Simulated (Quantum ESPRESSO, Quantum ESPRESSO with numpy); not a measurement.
## KBr: |S| of electrons against n = N_ionised, fitted and tested on a withheld row

System: KBr, 1 K and 1 Br in the cell, space group Pm-3m. Cell as run: a = 3.827, b = 3.827, c = 3.827 Å, angles 90.0, 90.0, 90.0°, 2 atoms. From the study “KBr: polar coupling, polarons and model mobilities”.

Method: DFT LDA, scalar-relativistic, plane waves, PseudoDojo norm-conserving pseudopotentials (Quantum ESPRESSO 7.5). Settings shared by all rows: cutoff 72 Ry, fixed occupations. The relaxation-time mobilities include in-scattering, computed again from the inputs after a first pass without it. The continuum model cannot tell whether a carrier traps itself on a few atoms, as holes do in many halides and oxides. Two models stand side by side: the polaron model dresses the carrier and counts polar modes alone, while the relaxation-time model keeps the bare mass and adds acoustic and impurity scattering, so their mobilities need not agree. Hellwarth's formula also reads low where kT is well under the phonon energy, by about 3kT/2ħω. These are closed-form models on parabolic, isotropic bands, good for trends.

Parabolic valleys; elastic rates added, polar scattering with in-scattering (Rode's ladder).

Computed values, one withheld:

```
n = N_ionised (cm⁻³)  |S| of electrons (μV/K)
            1.000e15                      939
            1.000e16                        ?
            1.000e17                      547
            1.000e18                      357
            1.000e19                      177
            1.000e20                       53
```

Q: What |S| of electrons should the row at n = N_ionised = 1.000e16 cm⁻³ hold? Fit a suitable law to the other rows.

**Law.** For a non-degenerate semiconductor the Seebeck coefficient moves by (k/e) ln 10 = 198 μV/K for each decade of carriers, a straight line in log10 n. Only rows with |S| over 200 μV/K (a picked bound, near the onset of degeneracy) and past any maximum of |S| are used. In symbols, S = c0 + c1 log10 n, with |S| of electrons in μV/K.

**Fit.** Least squares on 3 rows: the means are 16.6667 for log10 n and 614.333 for the value; the sums about the means are Sxx = 4.66667 and Sxy = -906.667. So c1 = Sxy/Sxx = -194.29 and c0 = 614.333 − c1 × 16.6667 = 3852.43.

```
n = N_ionised (cm⁻³)  log10 n  computed    fit  computed − fit
            1.000e15       15       939  938.1             0.9
            1.000e17       17       547  549.5            -2.5
            1.000e18       18       357  355.2             1.8
```

The slope is -194 μV/K a decade, 98 % of the non-degenerate 198.

**Prediction.** At n = N_ionised = 1.000e16 cm⁻³, log10 n = 16, so the law predicts 743.8 μV/K. The computed value is 742 μV/K, 1.8 below the prediction (0.2 % of it). The row lies between fitted rows, so this is an interpolation.

Wall times in the study that this comes from, which may hold more runs than are used here (LDA, KBr, 2 atoms, cutoff 72 Ry), on shared hosts:

| program | run | k-mesh | dense mesh | hardware | runs | wall time |
| --- | --- | --- | --- | --- | --- | --- |
| Quantum ESPRESSO's pw.x | SCF | 4×4×4 | – | 4 MPI ranks of Arm Neoverse V1 | 7 | 2.7 to 3.9 s each |
| Quantum ESPRESSO's pw.x | cell relaxation | 6×6×6 | – | 4 MPI ranks of Arm Neoverse V1 | 1 | 35 s |
| Quantum ESPRESSO's pw.x | SCF | 6×6×6 | – | 4 MPI ranks of Arm Neoverse V1 | 1 | 4.3 s |
| Quantum ESPRESSO's pw.x | states at fixed density | 18×18×18 | 18×18×18 | 4 MPI ranks of Arm Neoverse V1 | 1 | 40 s |
| Quantum ESPRESSO's pw.x | bands at fixed density | – | – | 4 MPI ranks of Arm Neoverse V1 | 8 | 1.2 to 34 s each |
| Quantum ESPRESSO's ph.x | phonons by linear response | 6×6×6 | – | 4 MPI ranks of Arm Neoverse V1 | 1 | 52 s |
| Quantum ESPRESSO's dynmat.x | zone-centre modes, IR and Raman | 6×6×6 | – | 1 thread of Arm Neoverse V1 | 2 | 0.45 to 0.46 s each |

Each time is that of one step. Some steps read the files of earlier runs, which need not all be listed here.

[Launcher and loader lines and one remark on files are left out of these logs.]

[Logs are printed without paths, hosts, clocks, repeated set-up lines and the standing remarks that a program may print on its own settings, such as how far it seeks lower states.]

[Hosts, paths, dates, database ids (printed as entryN), source tags and the programs' standing remarks are cut or masked in the printed files.]
